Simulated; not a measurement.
# The substitutional impurity Re_W in Na2WO4 (Fd-3m) at charge 0, part 2 of 2

Aim: the structure, spin and electronic states of Re_W in Na2WO4 (Fd-3m) with charge 0. The model is a cell of 56 host atoms with 1 W taken out and 1 Re put in.

Plane-wave PAW DFT, PBEsol; relaxation and single points of a defect supercell.

So far: Starting point; Geometry, PBEsol.

## 3. Single point on the relaxed structure

Level of this step: plane-wave PAW DFT, PBEsol; single point of a neutral defect supercell on the structure relaxed with PBEsol.

This run also reports how far each state near the gap is spread, and the spin density at the nuclei.

Input file q0_M1.point/input.yaml:

```yaml
crystal:
  checkpoint: "../q0_M1.relax.run"
  host: checkpoint
basis:
  ecutwfc: 420
  xc_grid: 2
hamiltonian:
  xc: pbesol
kpoints:
  mp_grid: { grid: [1, 1, 1] }
magnetization:
  spin_polarized: true
  initial_magnetization: 1
  spin_locking: { lock_magnetization: hard }
scf:
  occupations: { method: fermi_dirac, width: 0.01 }
  max_iter: 60
output:
  forces: true
  eigenvalues: true
  charged_corrections:
    epsilon: 2.87
    static_epsilon: 6.09
    defect_position: [0.5, 0.5, 0.5]
  eigenstates: { localisation: true }
  populations: true
  efg: {}
checkpoint:
  read: "../q0_M1.relax.run"
  write: "../q0_M1.point.run"
  compress: false
  write_wavefunctions: false
  write_every: 100000
```

The run is started by

```
dft run input.yaml --threads 4 --pin off --max-ram 6594MiB --backend cpu --events-out ev --progress --plain --runs-dir out
```

Numbers of over 12 decimals in the logs are rounded to 6 here.

The log of the run:

```text
[...]
crystal.checkpoint: the structure is that of <dir>, a `relax` run, at its step 6: its result, under pbesol at a charge of 0 e; 56 atoms read, 1 with a starting moment; crystal.structure_sha256 for this input is
W, Re: output.efg is read without spin–orbit coupling, which moves field gradients at and beside such atoms by some per cent and up to a factor of two; PAW files take it under magnetization.noncollinear and magnetization.spin_orbit
[...]
Crystal: 56 atoms, lattice volume = 755.835 Å³
Basis set: ecut = 420 eV, 14771 PW (Γ), exchange–correlation on 128×128×128 points (8 copies of the dense FFT grid, shifted against one another)
Bands: 281, of which v1, the nominal top of the filled ones, is band 225 counted from 1 (224 counted from 0)
Symmetry: 1 space group operations
[...]
k-points: 1
[...]
Stability of the state it starts from, as read at its close in the collinear treatment: not read negative (Ritz values of 1 − χ₀K, real part plus size of imaginary part, from 1.0 to 1.2, by its mixing steps under no symmetry); [...]
Starting moments: Σ|m| = 1 μB on 1 of 56 sites; this step starts from the density that it was given
[...]
iter 1 solved again at ethr=3.07e-12 eV; its pass at ethr=3.10e-3 eV (dr2=1.38e-8 eV) is discarded
[...]
SCF iter   2: F=-124130.361518 eV  HF=-124130.361518 eV  |F-HF|=4.06e-9  |Δ(HF+E_count)|=   1.69e-9  Δρ=3.88e-7 (↑3.88e-7 ↓3.83e-7)  dr2=4.72e-9  dr2_m=1.65e-11  M=1.000 μB ∫|m|=1.052 μB  ethr=3.05e-12  ⟨swp⟩=2.0  Hψ=827  notcnv=0
SCF 1 converged in 2 iterations: F = -124130.361518 eV  dr2 = 4.72e-9
[...]
SCF converged after 2 iterations
Magnetization: 1.0000 μB (225.0000 up, 224.0000 down)
Absolute magnetization: 1.0563 μB (∫|ρ↑−ρ↓|, with the PAW one-centre terms)
[...]
Per-site moments (μB) at R_I (Å): [(0.00043788, 0.979847), (4.9844773882930367e-5, 0.982710), (0.000343267, 0.972018), [... 53 left out ...]
Free energy (F): -124130.361518 eV
[...]
Internal energy: -124130.361518 eV  (E = F + TS)
E sigma→0 (E₀):  -124130.361518 eV
Fermi energy:    8.396104 (↑ 8.396104, ↓ 6.615158) eV
[...]
--- Forces (eV/Å), atoms counted from 1 ---
  atom   1  Na     0.00039337     0.00031313    -0.00018205
  atom   2  Na     0.00010759    -0.00062724    -0.00025192
  [... 21 atoms left out ...]
  atom  24  Re    -0.00035662     0.00194833     0.00077850
  [... 3 atoms left out ...]
  atom  28  O      0.00173547    -0.00042708    -0.00036548
  atom  29  O     -0.00033168     0.00021422    -0.00025402
  [... 4 atoms left out ...]
  atom  34  O      0.00029783    -0.00077879     0.00063154
  [... 4 atoms left out ...]
  atom  39  O     -0.00024031     0.00039348     0.00017443
  [... 2 atoms left out ...]
  atom  42  O      0.00136295    -0.00279728     0.00259368
  [... 4 atoms left out ...]
  atom  47  O     -0.00174493     0.00225466     0.00269776
  [... 4 atoms left out ...]
  atom  52  O     -0.00157859    -0.00086549    -0.00208713
  atom  53  O      0.00027540     0.00177667    -0.00029975
  [... 3 atoms left out ...]
  max |Σ_I F_I| component: 5.33e-5 eV/Å
--- PAW observables at the nuclei: V_zz in 10²¹ V/m², potentials from the cell's mean, atoms counted from 1 ---
  atom   1  Na V_zz =    +0.936940   η = 0.3415   by run symmetry: allowed
            electrostatic potential = -979.680696 V   contact ρ = 5875.937266 e/Å³   contact ρ_s (e/Å³): all electrons +0.009296, valence +0.009216
  [... 44 lines on atoms farther from the defect left out ...]
  atom  24  Re V_zz =    -9.798862   η = 0.0109   by run symmetry: allowed
[...]
atom  28  O  V_zz =    +1.873563   η = 0.1518   by run symmetry: allowed
[...]
atom  29  O  V_zz =    +1.874026   η = 0.1522   by run symmetry: allowed
[...]
atom  34  O  V_zz =    +1.873288   η = 0.1510   by run symmetry: allowed
[...]
atom  39  O  V_zz =    +1.874070   η = 0.1515   by run symmetry: allowed
[...]
atom  42  O  V_zz =    +4.704267   η = 0.9124   by run symmetry: allowed
[...]
atom  47  O  V_zz =    +4.704491   η = 0.9116   by run symmetry: allowed
[...]
atom  52  O  V_zz =    +4.707627   η = 0.9114   by run symmetry: allowed
[...]
atom  53  O  V_zz =    +4.701943   η = 0.9121   by run symmetry: allowed
[...]
--- Band table (eV) ---
[...]
--- Löwdin populations: 56 sites ---
  site symbol       q [e]    m [muB]
     0     Na      8.2650    -0.0003
     1     Na      8.2658     0.0002
  [... 21 atoms left out ...]
    23     Re     13.2698     0.6098
  [... 3 atoms left out ...]
    27      O      6.7414     0.0001
    28      O      6.7415     0.0001
  [... 4 atoms left out ...]
    33      O      6.7415     0.0001
  [... 4 atoms left out ...]
    38      O      6.7415     0.0001
  [... 2 atoms left out ...]
    41      O      6.7214     0.0831
  [... 4 atoms left out ...]
    46      O      6.7214     0.0831
  [... 4 atoms left out ...]
    51      O      6.7215     0.0832
    52      O      6.7214     0.0831
  [... 3 atoms left out ...]
  spilling = 0.004635 (of n_electrons = 449.000000)
```

Run time: 13 s. Hardware: 4 threads of Arm Neoverse V2, shared host; peak memory 1.4 GiB; 47 s of CPU time.

From eigenstates.tsv, first k-point; energies on the run's zero. The participation number counts the atoms that a state is spread over, of 56; bands count from 0.

| spin | band | energy (eV) | occupation | participation | largest share on | share |
| --- | --- | --- | --- | --- | --- | --- |
| down | 218 | 4.280 | 1.00 | 29.5 | O41 | 0.05 |
| down | 219 | 4.283 | 1.00 | 25.5 | O42 | 0.06 |
| down | 220 | 4.297 | 1.00 | 22.7 | O31 | 0.06 |
| down | 221 | 4.371 | 1.00 | 33.6 | O39 | 0.03 |
| down | 222 | 4.391 | 1.00 | 30.3 | O47 | 0.05 |
| down | 223 | 4.391 | 1.00 | 30.2 | O42 | 0.05 |
| down | 224 | 8.832 | 0.00 | 3.5 | Re24 | 0.49 |
| down | 225 | 8.921 | 0.00 | 4.1 | Re24 | 0.46 |
| down | 226 | 9.416 | 0.00 | 45.7 | Re24 | 0.07 |
| down | 227 | 9.627 | 0.00 | 12.7 | W17 | 0.14 |
| down | 228 | 9.629 | 0.00 | 10.4 | W21 | 0.20 |
| up | 219 | 4.273 | 1.00 | 21.5 | O40 | 0.08 |
| up | 220 | 4.289 | 1.00 | 22.3 | O31 | 0.06 |
| up | 221 | 4.366 | 1.00 | 32.8 | O39 | 0.04 |
| up | 222 | 4.372 | 1.00 | 31.1 | O31 | 0.04 |
| up | 223 | 4.372 | 1.00 | 31.1 | O25 | 0.04 |
| up | 224 | 8.145 | 1.00 | 3.6 | Re24 | 0.48 |
| up | 225 | 8.647 | 0.00 | 3.5 | Re24 | 0.49 |
| up | 226 | 9.373 | 0.00 | 53.2 | Re24 | 0.03 |
| up | 227 | 9.600 | 0.00 | 16.2 | Re24 | 0.12 |
| up | 228 | 9.601 | 0.00 | 16.3 | Re24 | 0.12 |
| up | 229 | 9.625 | 0.00 | 12.7 | W17 | 0.13 |

Under PBEsol at the zone centre alone, the highest filled state is spin up, spread over 4 of 56 atoms, and the lowest empty one, 0.50 eV above it, is spin up, spread over 4 of 56 atoms.

Valence electrons by atom (Löwdin), nearest atoms first, with the excess over far atoms of the same element, which can also hold differences between inequivalent host sites (the log counts sites from 0):

```
atom  distance from the centre (Å)  electrons  excess
Re24                          0.01     13.270       -
 O53                          1.78      6.721  -0.014
 O42                          1.78      6.721  -0.014
 O47                          1.79      6.721  -0.014
 O52                          1.79      6.722  -0.014
 O29                          3.72      6.742   0.006
 O34                          3.72      6.741   0.006
 O39                          3.73      6.742   0.006
```

The largest moments in the atoms' spheres: Re24 0.30, O52 0.06, O47 0.06, O42 0.06, O53 0.06, O31 0.00 μB.

Isotropic hyperfine couplings from the contact spin densities (Fermi contact term with core polarisation, no dipolar part), the largest:

| atom | isotope | distance from the centre (Å) | contact spin density (e/Å³) | A (MHz) |
| --- | --- | --- | --- | --- |
| Re24 | 187Re | 0.01 | 3.03 | 463.2 |
| O42 | 17O | 1.78 | 0.0696 | -6.3 |
| O52 | 17O | 1.79 | 0.0696 | -6.2 |
| O53 | 17O | 1.78 | 0.0694 | -6.2 |
| O47 | 17O | 1.79 | 0.0694 | -6.2 |
| W23 | 183W | 6.44 | 0.116 | 3.2 |
| O31 | 17O | 3.76 | 0.0322 | -2.9 |
| O25 | 17O | 3.76 | 0.0321 | -2.9 |
| O32 | 17O | 3.76 | 0.0321 | -2.9 |
| O36 | 17O | 3.76 | 0.0321 | -2.9 |

From the caveats of place-levels on the PBEsol run of this state at the zone centre alone, each cut to its opening words:

- charge 0 (1 μB): its only k-point is the zone centre, where a defect's energies can be off by tenths of an eV or more
- charge 0 (1 μB): a level lies in a band, but no band-filling correction could be formed, because of charge -2: the change also turns a spin, or the two runs' moments point [...]
- charge 0 (1 μB): its displacements don't fall off away from the defect: farther atoms stand 0.016 Å off the host's places
- charge 0 (1 μB): flagged: stability check not made

## 4. Outcome

```json
{
  "charge": "0",
  "total moment": "1.00 μB, locked in the input",
  "energy gained in the first finished relaxation of this state as set up": "1.31 eV, from the randomly displaced start",
  "largest displacement from the ideal sites": "0.15 Å",
  "neighbours of Re24": "O 1.78, O 1.78, O 1.78, O 1.78, O 3.72, O 3.72, O 3.72, O 3.73, O 3.76, O 3.76, O 3.76, O 3.76, O 3.76, O 3.76 Å",
  "move of Re24 off its site": "0.00 Å",
  "highest filled state at the first k-point": "spin up, spread over 4 of 56 atoms",
  "lowest empty state at the first k-point": "0.50 eV above it, spin up, spread over 4 of 56 atoms",
  "largest contact hyperfine coupling": "463 MHz (187Re, Re24)"
}
```

**Reading.** At charge 0 the cell relaxes by 1.31 eV from its start (a figure that depends in part on that start) in its first finished relaxation; after the last one (PBEsol) atoms stand up to 0.15 Å from the ideal sites; at the first k-point the highest filled state is spread over 4 of 56 atoms and the lowest empty one lies 0.50 eV above it. place-levels (PBEsol) holds charge 0 at 1 μB, and puts (+1/0) at 3.30 eV and (0/−1) at 4.54 eV above the valence top, with a gap of 4.98 eV. The energy fell by 1.305 eV from the randomly displaced start; against the sites as typed, O53 ends farthest off, by 0.15 Å, once the mean shift is taken out. What this leaves open: sampling at the zone centre alone can move energies of charged and open-shell states by tenths of an eV or more in cells of this size; PBEsol makes the gap too small and tends to spread out bound carriers; spin–orbit coupling, which can matter with heavy atoms, is left out.

[Logs are printed without paths, hosts, clocks, repeated set-up lines and the standing remarks that a program may print on its own settings, such as how far it seeks lower states.]

[Hosts, paths, dates, database ids (printed as entryN), source tags and the programs' standing remarks are cut or masked in the printed files.]

[A defect's name tells the site on which it was built; relaxed atoms can leave that site.]

[For some hosts the program warned that the k-mesh of the response run may be too coarse for force constants and the static dielectric constant; such warnings are not shown here.]
